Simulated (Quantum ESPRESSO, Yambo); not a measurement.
An input for Yambo 5.3.0 (CaF2 (Fluorite)):

```
optics
bss
bse
em1s
dipoles
rim_cut
RandQpts= 1000000
RandGvec= 1 RL
Chimod= "HARTREE"
BSKmod= "SEX"
BSEmod= "resonant"
BSSmod= "d"
BSENGexx= 1 RL
BSENGBlk= 6 Ry
% BSEQptR
 1 | 1 |
%
% BSEBands
 10 | 15 |
%
% BEnRange
 0 | 14 | eV
%
% BDmRange
 0.1 | 0.1 | eV
%
BEnSteps= 141
% BLongDir
 1 | 0 | 0 |
%
% BndsRnXs
 1 | 90 |
%
NGsBlkXs= 6 Ry
% LongDrXs
 1 | 1 | 1 |
%
% KfnQP_E
 3.089 | 1.0 | 1.0 |
%
WRbsWF
```

```sh
OMP_NUM_THREADS=1 mpirun -n 4 yambo -F bse4.in -J bse4,bse3_W -C bse4 > bse4.log
```

The stored states that it reads are on a 6×6×6 mesh. It takes space group Fm-3m (No. 225, cubic). The conventional cell has a = 5.462 Å, b = 5.462 Å, c = 5.462 Å, α = 90.00°, β = 90.00°, γ = 90.00°. Nearest to Ca lie 8 F at 2.37 Å. Nearest to F lie 4 Ca at 2.37 Å. Farther neighbours and most contacts between anions are not listed.

Q: Estimate wall time and host memory on 4 MPI ranks of Arm Neoverse V2, shared host.

It took 30 s; on shared hardware allow 15 s to 61 s. Peak host memory was 1.3 GiB.

The kernel grows as the square of the matrix size, and full diagonalisation as its cube.

[Paths, hosts, dates, memory and timing lines, banners, echoed tables and standing remarks are left out of the program output.]

[Logs are printed without paths, hosts, clocks, repeated set-up lines and the standing remarks that a program may print on its own settings, such as how far it seeks lower states.]

[Runs of the session that timed out or met a known fault of the program may be left out.]

[Hosts, paths, dates, database ids (printed as entryN), source tags and the programs' standing remarks are cut or masked in the printed files.]

[This study's Quantum ESPRESSO runs used version 7.5.]
